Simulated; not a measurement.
# The substitutional impurity K_B in BP (F-43m) at charge −1

Aim: the structure, spin and electronic states of K_B in BP (F-43m) with charge −1. The model is a cell of 54 host atoms with 1 B taken out and 1 K put in.

Program: an electronic-structure code. Level of theory: plane-wave PAW DFT, r2SCAN; relaxation and single points of a defect supercell at fixed charge in a uniform background. Results are calculated unless marked as measured.

## Step 1: Set-up

The cell holds 54 atoms: 26 B, 27 P and 1 K. Its edges and angles: a = 9.623 Å, b = 9.623 Å, c = 9.623 Å, α = 60.0°, β = 60.0°, γ = 60.0°. It derives from BP (space group F-43m). Nearest the centre at fractional (0.667, 0.333, 0.667): K47 at 0.00 Å, P22 at 1.96 Å, P40 at 1.96 Å, P24 at 1.96 Å, P28 at 1.96 Å, B41 at 3.21 Å, B35 at 3.21 Å, B29 at 3.21 Å. The cell carries charge −1.

Structure file:

```xyz
54
Lattice="0.0000 6.8046 6.8046 6.8046 0.0000 6.8046 6.8046 6.8046 0.0000" Properties=species:S:1:pos:R:3 pbc="T T T"
B     0.0000    0.0000    0.0000
P     3.4023    3.4023    3.4023
B     2.2682    2.2682    0.0000
P     5.6705    5.6705    3.4023
B     4.5364    4.5364    0.0000
P     7.9386    7.9386    3.4023
B     2.2682    0.0000    2.2682
P     5.6705    3.4023    5.6705
B     4.5364    2.2682    2.2682
P     7.9386    5.6705    5.6705
B     6.8046    4.5364    2.2682
P    10.2068    7.9386    5.6705
B     4.5364    0.0000    4.5364
P     7.9386    3.4023    7.9386
B     6.8046    2.2682    4.5364
P    10.2068    5.6705    7.9386
B     9.0727    4.5364    4.5364
P    12.4750    7.9386    7.9386
B     0.0000    2.2682    2.2682
P     3.4023    5.6705    5.6705
B     2.2682    4.5364    2.2682
P     5.6705    7.9386    5.6705
B     4.5364    6.8046    2.2682
P     7.9386   10.2068    5.6705
B     2.2682    2.2682    4.5364
P     5.6705    5.6705    7.9386
B     4.5364    4.5364    4.5364
P     7.9386    7.9386    7.9386
B     6.8046    6.8046    4.5364
P    10.2068   10.2068    7.9386
B     4.5364    2.2682    6.8046
P     7.9386    5.6705   10.2068
B     6.8046    4.5364    6.8046
P    10.2068    7.9386   10.2068
B     9.0727    6.8046    6.8046
P    12.4750   10.2068   10.2068
B     0.0000    4.5364    4.5364
P     3.4023    7.9386    7.9386
B     2.2682    6.8046    4.5364
P     5.6705   10.2068    7.9386
B     4.5364    9.0727    4.5364
P     7.9386   12.4750    7.9386
B     2.2682    4.5364    6.8046
P     5.6705    7.9386   10.2068
B     4.5364    6.8046    6.8046
P     7.9386   10.2068   10.2068
K     6.8046    9.0727    6.8046
P    10.2068   12.4750   10.2068
B     4.5364    4.5364    9.0727
P     7.9386    7.9386   12.4750
B     6.8046    6.8046    9.0727
P    10.2068   10.2068   12.4750
B     9.0727    9.0727    9.0727
P    12.4750   12.4750   12.4750
```

Known beforehand: the electronic dielectric constant, 9.31, and the static one, 9.42, computed on the host (DFPT, PBEsol, on the r2SCAN cell), and a cell off the functional's own equilibrium shifts the ionic part.

The cell's shortest repeat is 9.6 Å.

The total moment is held at 1 μB.

## Step 2: Relaxation, r2SCAN

Each atom starts 0.05 Å or so off its site in a random direction: a symmetric start keeps its symmetry, and would miss off-centre moves and Jahn–Teller distortions. Forces are taken on a 2×2×2 shifted mesh. The cell holds 1 electron more than the neutral one, with a uniform background that keeps it neutral on the whole. The electron count is odd, so at least one spin is unpaired; this run locks the moment at 1 μB.

qm1_M1.relax/input.yaml

```yaml
crystal:
  lattice:
    - [0.0, 2.26818541, 2.26818541]
    - [2.26818541, 0.0, 2.26818541]
    - [2.26818541, 2.26818541, 0.0]
  atoms:
    - { symbol: B, position: [0.0, 0.0, 0.0] }
    - { symbol: P, position: [0.75, 0.75, 0.75] }
  supercell: [3, 3, 3]
  defects: [{ substitution: { at: 46, symbol: K } }]
total_charge: -1
basis:
  ecutwfc: 500
  xc_grid: 2
hamiltonian:
  xc: r2scan
  pseudopotentials: { kind: paw, paw: { folder: soft_1 } }
kpoints:
  mp_grid: { grid: [2, 2, 2], shift: [0.5, 0.5, 0.5] }
magnetization:
  spin_polarized: true
  initial_magnetization: 1
  spin_locking: { lock_magnetization: hard }
scf:
  occupations: { method: fixed }
  max_iter: 80
output:
  forces: true
  charged_corrections: { epsilon: 9.31, static_epsilon: 9.42 }
relax:
  f_tol: 0.02
  max_steps: 80
  random_displacement: { amplitude: 0.05, seed: 7984 }
checkpoint:
  write: "../qm1_M1.relax.run"
  compress: false
  write_wavefunctions: true
  write_every: 100000
```

On the command line:

```bash
> dft run input.yaml --threads 4 --pin off --max-ram 7536MiB --backend cpu --events-out ev --progress --plain --runs-dir out
```

Numbers of over 12 decimals in the logs are rounded to 6 here.

The program printed:

```text
[... repeated set-up lines and file paths are left out, and long positions are rounded to six places ...]
Warning: This run holds its total moment fixed (magnetization.spin_locking.lock_magnetization: hard) and mixes its density by anderson or broyden (scf.mixing.algorithm, typed or taken by auto). [...]
Engine: dft, aarch64-unknown-linux-gnu
Pseudopotentials: kind: paw
Pseudopotential: B, paw, valence charge 3, recommended cutoff 500 eV (meta_gga), soft_1/B.paw
Pseudopotential: P, paw, valence charge 5, recommended cutoff 500 eV (meta_gga), soft_1/P.paw
Pseudopotential: K, paw, valence charge 9, recommended cutoff 500 eV (meta_gga), soft_1/K.paw
Functional definition: r2SCAN
  parameter k0 = 0.174
  parameter k1 = 0.065
  parameter a1 = 4.9479
  exchange = r2scan_x(k0 = k0, k1 = k1, a1 = a1)
  correlation = r2scan_c
Crystal: 54 atoms, lattice volume = 630.129 Å³
Basis set: ecut = 500 eV, 16049 PW (Γ), exchange–correlation on 144×144×144 points (8 copies of the dense FFT grid, shifted against one another)
Bands: 166, of which v1, the nominal top of the filled ones, is band 112 counted from 1 (111 counted from 0)
Symmetry: 1 space group operations
k-points: 4 of 8 (time reversal used)
Non-local potential: B, projectors of the file, l = 0: 2, l = 1: 2, l = 2: 1
Non-local potential: P, projectors of the file, l = 0: 2, l = 1: 2, l = 2: 1
Non-local potential: K, projectors of the file, l = 0: 3, l = 1: 2, l = 2: 2
PAW form: soft (Blöchl's): semilocal exchange-correlation on the pseudo side does not see the compensation charge
PAW frozen core: B, regenerated for the run's functional (the file was generated under x = pbe(κ = 0.804, μ = 0.219515), c = pbe(β = 0.066725))
PAW frozen core: P, regenerated for the run's functional (the file was generated under x = pbe(κ = 0.804, μ = 0.219515), c = pbe(β = 0.066725))
PAW frozen core: K, regenerated for the run's functional (the file was generated under x = pbe(κ = 0.804, μ = 0.219515), c = pbe(β = 0.066725))
PAW one-centre angular grid: B, 302 points (default); XC on 223 of its mesh's 2233 points in the sphere
PAW one-centre angular grid: P, 302 points (default); XC on 160 Gauss nodes
PAW one-centre angular grid: K, 302 points (default); XC on 160 Gauss nodes
Initial density: superposition of atomic densities (chi_scale 0.1, normalization cell, long waves kept (reshape's long-wave potential 0.09 eV rms))
Starting moments: Σ|m| = 1 μB on 54 of 54 sites
Initial wavefunctions: pseudopotential atomic-orbital guess
Functional: x = r2scan, c = r2scan; τ floored in thin density (d = 2e-4 eV/Å³)
SCF iter   1: F=—  HF=-26116.684680 eV  |F-HF|=—  |Δ(HF+E_count)|=         —  Δρ=4.35e-2 (↑4.35e-2 ↓4.24e-2)  dr2=7.41e1  dr2_τ=1.50e0  dr2_m=7.84e-3  M=1.000 μB ∫|m|=1.001 μB  β_m=1.20  ethr=3.10e-3  ⟨swp⟩=6.5  Hψ=5054  notcnv=0  defer=416
preconditioner: auto → Resta (q_TF=auto, 2.295 Å⁻¹)  ε∞=4.5  [insulator: Δε(μ)=0.132 eV  Ē_g=11.811 eV  n_scr=136 (ndim 8)  ℏωp=22.0 eV  f_vac=0.000  ε∞_Penn≈4.5]
spin=Collinear: Resta preconditioning applied to the charge; magnetization (m = ρ↑ − ρ↓) channel mixes plain (no charge-response kernel on spin).
SCF iter   2: F=—  HF=-26107.162663 eV  |F-HF|=—  |Δ(HF+E_count)|=    9.52e0  Δρ=2.92e-2 (↑2.92e-2 ↓2.92e-2)  dr2=2.54e1  dr2_τ=7.96e-2  dr2_m=3.77e-2  M=1.000 μB ∫|m|=1.106 μB  β_m=1.20  ethr=3.10e-3  ⟨swp⟩=4.0  Hψ=2298  notcnv=0  defer=417  κ⁻¹=1.0e0(r=1)
SCF iter   3: F=—  HF=-26103.914310 eV  |F-HF|=—  |Δ(HF+E_count)|=    3.25e0  Δρ=1.43e-2 (↑1.43e-2 ↓1.40e-2)  dr2=4.66e0  dr2_τ=1.80e-2  dr2_m=1.81e-2  M=1.000 μB ∫|m|=1.270 μB  β_m=1.20  ethr=3.10e-3  ⟨swp⟩=3.8  Hψ=2412  notcnv=0  defer=415  κ⁻¹=6.6e-2(r=2)
SCF iter   4: F=—  HF=-26103.551243 eV  |F-HF|=—  |Δ(HF+E_count)|=   3.63e-1  Δρ=6.09e-3 (↑5.85e-3 ↓6.09e-3)  dr2=8.94e-1  dr2_τ=3.56e-3  dr2_m=4.45e-3  M=1.000 μB ∫|m|=1.222 μB  β_m=1.20  ethr=2.09e-3  ⟨swp⟩=3.2  Hψ=1978  notcnv=0  defer=417  κ⁻¹=1.5e-2(r=3)
SCF iter   5: F=—  HF=-26103.530303 eV  |F-HF|=—  |Δ(HF+E_count)|=   2.09e-2  Δρ=2.36e-3 (↑2.34e-3 ↓2.36e-3)  dr2=1.51e-1  dr2_τ=4.76e-4  dr2_m=7.13e-4  M=1.000 μB ∫|m|=1.182 μB  β_m=1.20  ethr=4.01e-4  ⟨swp⟩=3.2  Hψ=1770  notcnv=0  defer=420  κ⁻¹=2.4e-3(r=4)
SCF iter   6: F=—  HF=-26103.534287 eV  |F-HF|=—  |Δ(HF+E_count)|=   3.98e-3  Δρ=9.68e-4 (↑9.68e-4 ↓9.27e-4)  dr2=2.21e-2  dr2_τ=1.88e-4  dr2_m=1.55e-4  M=1.000 μB ∫|m|=1.178 μB  β_m=1.20  ethr=6.77e-5  ⟨swp⟩=3.8  Hψ=1961  notcnv=0  defer=420  κ⁻¹=6.8e-4(r=5)
SCF iter   7: F=—  HF=-26103.538145 eV  |F-HF|=—  |Δ(HF+E_count)|=   3.86e-3  Δρ=4.79e-4 (↑4.74e-4 ↓4.79e-4)  dr2=3.16e-3  dr2_τ=7.92e-5  dr2_m=6.94e-5  M=1.000 μB ∫|m|=1.183 μB  β_m=1.20  ethr=9.93e-6  ⟨swp⟩=3.5  Hψ=1979  notcnv=0  defer=420  κ⁻¹=5.1e-5(r=6)
SCF iter   8: F=—  HF=-26103.539334 eV  |F-HF|=—  |Δ(HF+E_count)|=   1.19e-3  Δρ=2.72e-4 (↑2.64e-4 ↓2.72e-4)  dr2=9.38e-4  dr2_τ=2.40e-5  dr2_m=6.47e-6  M=1.000 μB ∫|m|=1.180 μB  β_m=1.20  ethr=1.42e-6  ⟨swp⟩=2.5  Hψ=2157  notcnv=0  defer=420  κ⁻¹=1.2e-5(r=7)
SCF iter   9: F=—  HF=-26103.539877 eV  |F-HF|=—  |Δ(HF+E_count)|=   5.42e-4  Δρ=8.03e-5 (↑8.03e-5 ↓7.71e-5)  dr2=8.72e-5  dr2_τ=1.40e-6  dr2_m=7.06e-6  M=1.000 μB ∫|m|=1.181 μB  β_m=1.20  ethr=4.21e-7  ⟨swp⟩=2.5  Hψ=1948  notcnv=0  defer=420  κ⁻¹=1.8e-6(r=8)
SCF iter  10: F=—  HF=-26103.539936 eV  |F-HF|=—  |Δ(HF+E_count)|=   5.95e-5  Δρ=4.50e-5 (↑3.76e-5 ↓4.50e-5)  dr2=3.94e-5  dr2_τ=2.90e-7  dr2_m=1.52e-6  M=1.000 μB ∫|m|=1.181 μB  β_m=1.20  ethr=3.91e-8  ⟨swp⟩=3.0  Hψ=1875  notcnv=0  defer=420  κ⁻¹=7.9e-7(r=8)
SCF iter  11: F=—  HF=-26103.539946 eV  |F-HF|=—  |Δ(HF+E_count)|=   9.57e-6  Δρ=2.87e-5 (↑2.33e-5 ↓2.87e-5)  dr2=1.54e-5  dr2_τ=7.84e-8  dr2_m=2.14e-7  M=1.000 μB ∫|m|=1.180 μB  β_m=1.20  ethr=1.77e-8  ⟨swp⟩=3.0  Hψ=1875  notcnv=0  defer=420  κ⁻¹=1.4e-6(r=8)
SCF iter  12: F=—  HF=-26103.539947 eV  |F-HF|=—  |Δ(HF+E_count)|=   1.19e-6  Δρ=1.25e-5 (↑1.25e-5 ↓9.61e-6)  dr2=1.72e-6  dr2_τ=2.99e-8  dr2_m=1.22e-7  M=1.000 μB ∫|m|=1.180 μB  β_m=1.20  ethr=4.48e-9  ⟨swp⟩=5.5  Hψ=4063  notcnv=0  κ⁻¹=3.5e-6(r=8)
SCF iter  13: F=-26103.539948 eV  HF=-26103.539948 eV  |F-HF|=1.36e-7  |Δ(HF+E_count)|=   8.81e-7  Δρ=3.88e-6 (↑3.88e-6 ↓3.51e-6)  dr2=2.86e-7  dr2_τ=8.95e-9  dr2_m=2.26e-8  M=1.000 μB ∫|m|=1.180 μB  ethr=7.71e-10  ⟨swp⟩=4.1  Hψ=3177  notcnv=0
SCF 1 converged in 13 iterations: F = -26103.539948 eV  dr2 = 2.86e-7
  greatest PAW one-centre occupation: 0.992 electrons in one spin orbital (limit 2), on the K atom at site 46 (counted from 0), in its partial waves of l = 0
[...]
SCF iter   5: F=—  HF=-26117.086059 eV  |F-HF|=—  |Δ(HF+E_count)|=   1.57e-6  Δρ=1.06e-5 (↑9.33e-6 ↓1.06e-5)  dr2=2.71e-6  dr2_τ=1.16e-8  dr2_m=6.42e-8  M=1.000 μB ∫|m|=1.094 μB  β_m=1.20  ethr=2.48e-9  ⟨swp⟩=2.9  Hψ=1824  notcnv=0  defer=419  κ⁻¹=5.1e-4(r=4)
SCF iter   6: F=—  HF=-26117.086059 eV  |F-HF|=—  |Δ(HF+E_count)|=   1.15e-7  Δρ=4.67e-6 (↑4.36e-6 ↓4.67e-6)  dr2=3.35e-7  dr2_τ=4.36e-9  dr2_m=1.55e-8  M=1.000 μB ∫|m|=1.094 μB  β_m=1.20  ethr=1.22e-9  ⟨swp⟩=2.5  Hψ=1851  notcnv=0  defer=419  κ⁻¹=2.2e-4(r=5)
SCF iter   7: F=—  HF=-26117.086059 eV  |F-HF|=—  |Δ(HF+E_count)|=   1.41e-7  Δρ=2.93e-6 (↑1.99e-6 ↓2.93e-6)  dr2=1.78e-7  dr2_τ=1.33e-9  dr2_m=1.35e-8  M=1.000 μB ∫|m|=1.094 μB  β_m=1.20  ethr=4.48e-11  ⟨swp⟩=5.0  Hψ=3590  notcnv=0  κ⁻¹=9.1e-5(r=6)
SCF iter   8: F=—  HF=-26117.086059 eV  |F-HF|=—  |Δ(HF+E_count)|=   4.62e-8  Δρ=1.08e-6 (↑1.07e-6 ↓1.08e-6)  dr2=2.62e-8  dr2_τ=2.38e-10  dr2_m=8.19e-10  M=1.000 μB ∫|m|=1.094 μB  β_m=1.20  ethr=4.48e-11  ⟨swp⟩=5.1  Hψ=3666  notcnv=0  κ⁻¹=2.2e-5(r=7)
SCF iter   9: F=—  HF=-26117.086059 eV  |F-HF|=—  |Δ(HF+E_count)|=   9.04e-9  Δρ=6.42e-7 (↑5.31e-7 ↓6.42e-7)  dr2=7.62e-9  dr2_τ=7.58e-11  dr2_m=2.86e-10  M=1.000 μB ∫|m|=1.094 μB  β_m=1.20  ethr=1.17e-11  ⟨swp⟩=4.5  Hψ=3194  notcnv=0  κ⁻¹=5.4e-6(r=8)
SCF iter  10: F=-26117.086059 eV  HF=-26117.086059 eV  |F-HF|=3.60e-10  |Δ(HF+E_count)|=   2.48e-9  Δρ=2.59e-7 (↑2.44e-7 ↓2.59e-7)  dr2=1.05e-9  dr2_τ=1.32e-11  dr2_m=6.00e-11  M=1.000 μB ∫|m|=1.094 μB  ethr=3.42e-12  ⟨swp⟩=3.9  Hψ=2567  notcnv=0
SCF 12 converged in 10 iterations: F = -26117.086059 eV  dr2 = 1.05e-9
relax step  12: F+E_penalty+E_count = -26117.08605919 eV  Δ(F+E_penalty+E_count) = -1.655e-4 eV  max|allowed force component| = 1.466e-2 eV/Å  Δτ_max = 0.0060 Å  (10 SCF iters, accepted)
NSCF: frozen V_eff on 4 k-points
the band table was solved once a step of the walk had ended and its energy, with any forces and stress, was formed, with the checks that follow a solve (7806 applications of the Hamiltonian). They found nothing against the state; [...]
iter 1 solved again at ethr=1.00e-12 eV; its pass at ethr=3.10e-3 eV (dr2=1.03e-9 eV) is discarded
SCF iter   1: F=—  HF=-26117.086059 eV  |F-HF|=—  |Δ(HF+E_count)|=         —  Δρ=2.59e-7 (↑2.42e-7 ↓2.59e-7)  dr2=1.04e-9  dr2_τ=1.32e-11  dr2_m=5.90e-11  M=1.000 μB ∫|m|=1.094 μB  β_m=1.20  ethr=1.00e-12  ⟨swp⟩=2.4  Hψ=4492  notcnv=0
SCF iter   2: F=-26117.086059 eV  HF=-26117.086059 eV  |F-HF|=1.31e-10  |Δ(HF+E_count)|=  4.37e-10  Δρ=1.90e-7 (↑1.71e-7 ↓1.90e-7)  dr2=6.37e-10  dr2_τ=5.11e-12  dr2_m=9.41e-12  M=1.000 μB ∫|m|=1.094 μB  ethr=1.00e-12  ⟨swp⟩=2.4  Hψ=2229  notcnv=0
SCF 13 converged in 2 iterations: F = -26117.086059 eV  dr2 = 6.37e-10
NSCF: frozen V_eff on 4 k-points
the band table was solved once a step of the walk had ended and its energy, with any forces and stress, was formed, with the checks that follow a solve (4887 applications of the Hamiltonian). They found nothing against the state; [...]
SCF converged after 2 iterations
Stability not checked: this state was not tested for a lower state beside it, because the mixer in use, unlike msr1, does not test its closes by its own steps (another_mixer; see scf.mixing.algorithm and scf.lower_state_search)
Magnetization: 1.0000 μB (112.0000 up, 111.0000 down)
Absolute magnetization: 1.0963 μB (∫|ρ↑−ρ↓|, with the PAW one-centre terms)
Spin contamination: 0.0058 ħ² per cell (⟨S²⟩ above its minimum at these occupations)
Per-site moments (μB) at R_I (Å): [(-0.000157751, 0.809872), (0.013911, 0.799375), (0.000335731, 0.809496), [... 51 left out ...]
Free energy (F): -26117.086059 eV
Harris-Foulkes:  -26117.086059 eV  (|F-HF|=1.31e-10)
Internal energy: -26117.086059 eV  (E = F + TS)
E sigma→0 (E₀):  -26117.086059 eV
Fermi energy:    10.324499 (↑ 10.262325, ↓ 10.324499) eV
--- Per-component energies (eV) ---
  E_band       = 500.834187
  E_kinetic    = 3517.141641
  E_local      = -2091.567489  (includes V_loc(G=0)·N_el)
  E_nonlocal   = 1062.359988
  E_hartree    = 645.076839
  E_xc         = -2864.582710
  E_vxc        = -3119.167058  (∫ρ·V_xc dr)
  E_paw        = -18143.198002  (= ΣΔE_a)
  E_vpaw       = -302.091128  (= ΣTr[D̂ρ^β])
  E_aug_tail   = 0.000005  (compensation charges beyond the density's cutoff)
  E_vtau       = 144.004469  (kinetic-family band-sum trace: ∫τ·v_τ [+ j·A + Jᵃ·Aᵃ] dr)
  E_ewald      = -8239.187908
  E_core_change = -3.128424  (= ΣΔE_core)
  E_smearing   = -0.000000  (= −TS)
  E_closure    = 0.000000  (closes the sum)
  E_deformation_potential = -16.662801  (in the stress; not in F)
  Σ components = -26117.086059   (vs F -26117.086059, Δ=0.00e0)
--- Forces (eV/Å), atoms counted from 1 ---
  atom   1  B      0.00156900    -0.00237942     0.00117751
  atom   2  P      0.00551662    -0.00367609     0.00281989
  [... 19 atoms left out ...]
  atom  22  P     -0.00657265    -0.00039227    -0.00448002
  [... 1 atom left out ...]
  atom  24  P      0.00044428     0.00899268    -0.00831459
  atom  25  B      0.00342528     0.00010963     0.00908077
  [... 2 atoms left out ...]
  atom  28  P      0.00117916    -0.00195827     0.00437297
  atom  29  B     -0.00017028    -0.00125718     0.00333200
  [... 5 atoms left out ...]
  atom  35  B     -0.00013231    -0.00230493     0.00308674
  [... 4 atoms left out ...]
  atom  40  P     -0.00129589     0.00053562     0.00228138
  atom  41  B      0.00133733     0.00410502    -0.00027562
  [... 3 atoms left out ...]
  atom  45  B      0.00300542    -0.00561661     0.00216789
  [... 1 atom left out ...]
  atom  47  K     -0.00245436    -0.00140622     0.00323671
  [... 7 atoms left out ...]
  max |Σ_I F_I| component: 5.84e-3 eV/Å
--- Charged-cell corrections in eV (Makov–Payne, q = -1.000 e, ε = 9.420) ---
  F (periodic)     = -26117.086059  (uncorrected; the corrections below are reported, never added to it)
  E_corr1          = +0.257494  (monopole, q²α_M/2εL)
  F Makov-Payne    = -26116.828565  (F + E_corr1; no measured alignment; for a localised charge, not one spread in a band: unchecked)
  no potential alignment in this run, which stands beside a crystal: run the host's input off dft write-host-input, and read the two finished runs by dft place-levels (neither reads a slab, a wire or a sheet, whose cell leaves a vacuum)
--- Band table (eV; the first three rows and the last of 8) ---
  k-point 0 ↑: bands = ["-21.1720", "-6.9224", "-6.0841", "-5.5753", [... 158 left out ...] "16.1913", "16.3326", "16.4535", "16.7054"]
  k-point 1 ↑: bands = ["-21.1720", "-6.6702", "-6.3055", "-5.8743", [... 158 left out ...] "15.8136", "15.8605", "15.9026", "16.0145"]
  [... further k-points left out ...]
--- Relaxed structure (12 steps of the walk, 12 accepted, 0 SCFs on fresh bases) ---
  F+E_penalty+E_count = -26117.08605919 eV   max|allowed force component| = 1.466e-2 eV/Å
  atoms:
    - { symbol: B, position: [0.000965, 0.003402, -0.001845] }
    - { symbol: P, position: [0.250602, 0.253820, 0.247725] }
    [... 19 atoms left out ...]
    - { symbol: P, position: [0.548451, 0.219525, 0.540011] }
    [... 1 atom left out ...]
    - { symbol: P, position: [0.549702, 0.220632, 1.022358] }
    - { symbol: B, position: [0.328691, 0.338723, 0.000283] }
    [... 2 atoms left out ...]
    - { symbol: P, position: [0.583152, 0.590395, 0.580042] }
    - { symbol: B, position: [0.328393, 0.338465, 0.665913] }
    [... 5 atoms left out ...]
    - { symbol: B, position: [0.336356, 0.670754, 0.663150] }
    [... 4 atoms left out ...]
    - { symbol: P, position: [0.956025, 0.247643, 0.565217] }
    - { symbol: B, position: [0.666140, -0.007255, 0.664292] }
    [... 3 atoms left out ...]
    - { symbol: B, position: [0.672884, 0.339545, 0.324264] }
    [... 1 atom left out ...]
    - { symbol: K, position: [0.643513, 0.252574, 0.717304] }
    [... 7 atoms left out ...]
```

Wall time 14 min (4 threads of Arm Neoverse V1, shared host); peak memory 3.6 GiB.

Step by step:

```tsv
step	energy less that of the first step (eV)	largest force component (eV/Å)
1	0.0000	8.5937
2	-7.5191	5.3866
3	-11.2727	2.2635
4	-12.6685	1.1240
5	-13.1272	0.5477
6	-13.3531	0.3917
7	-13.4993	0.2880
8	-13.5183	0.2219
9	-13.5256	0.2827
10	-13.5418	0.1283
11	-13.5459	0.0250
12	-13.5461	0.0147
```

The atoms that moved most (Å, from the sites as typed, ahead of the random displacement, the mean shift of all atoms taken out):

```tsv
atom	dx	dy	dz	length
P22	-0.500	-0.534	-0.444	0.856
P24	0.521	0.488	-0.428	0.833
K47	-0.203	0.185	-0.706	0.758
P40	-0.137	0.142	0.252	0.321
B43	0.023	0.020	0.088	0.093
B45	-0.018	-0.022	0.085	0.090
B41	-0.064	-0.022	-0.052	0.085
B37	0.020	0.061	-0.048	0.080
```

The largest force component ends at 0.0147 eV/Å, within the tolerance of 0.02 eV/Å. The energy fell by 13.55 eV, counted from the randomly displaced start.

Neighbours of K47 at the end:

```tsv
atom	distance (Å)
P22	2.499
P24	2.500
P40	2.591
B41	2.679
P28	2.690
B37	2.691
B29	2.951
B25	2.963
P36	2.991
B5	3.016
```

(Part 1 of 2 ends here.)

[Logs are printed without paths, hosts, clocks, repeated set-up lines and the standing remarks that a program may print on its own settings, such as how far it seeks lower states.]

[Hosts, paths, dates, database ids (printed as entryN), source tags and the programs' standing remarks are cut or masked in the printed files.]

[A defect's name tells the site on which it was built; relaxed atoms can leave that site.]

[For some hosts the program warned that the k-mesh of the response run may be too coarse for force constants and the static dielectric constant; such warnings are not shown here.]
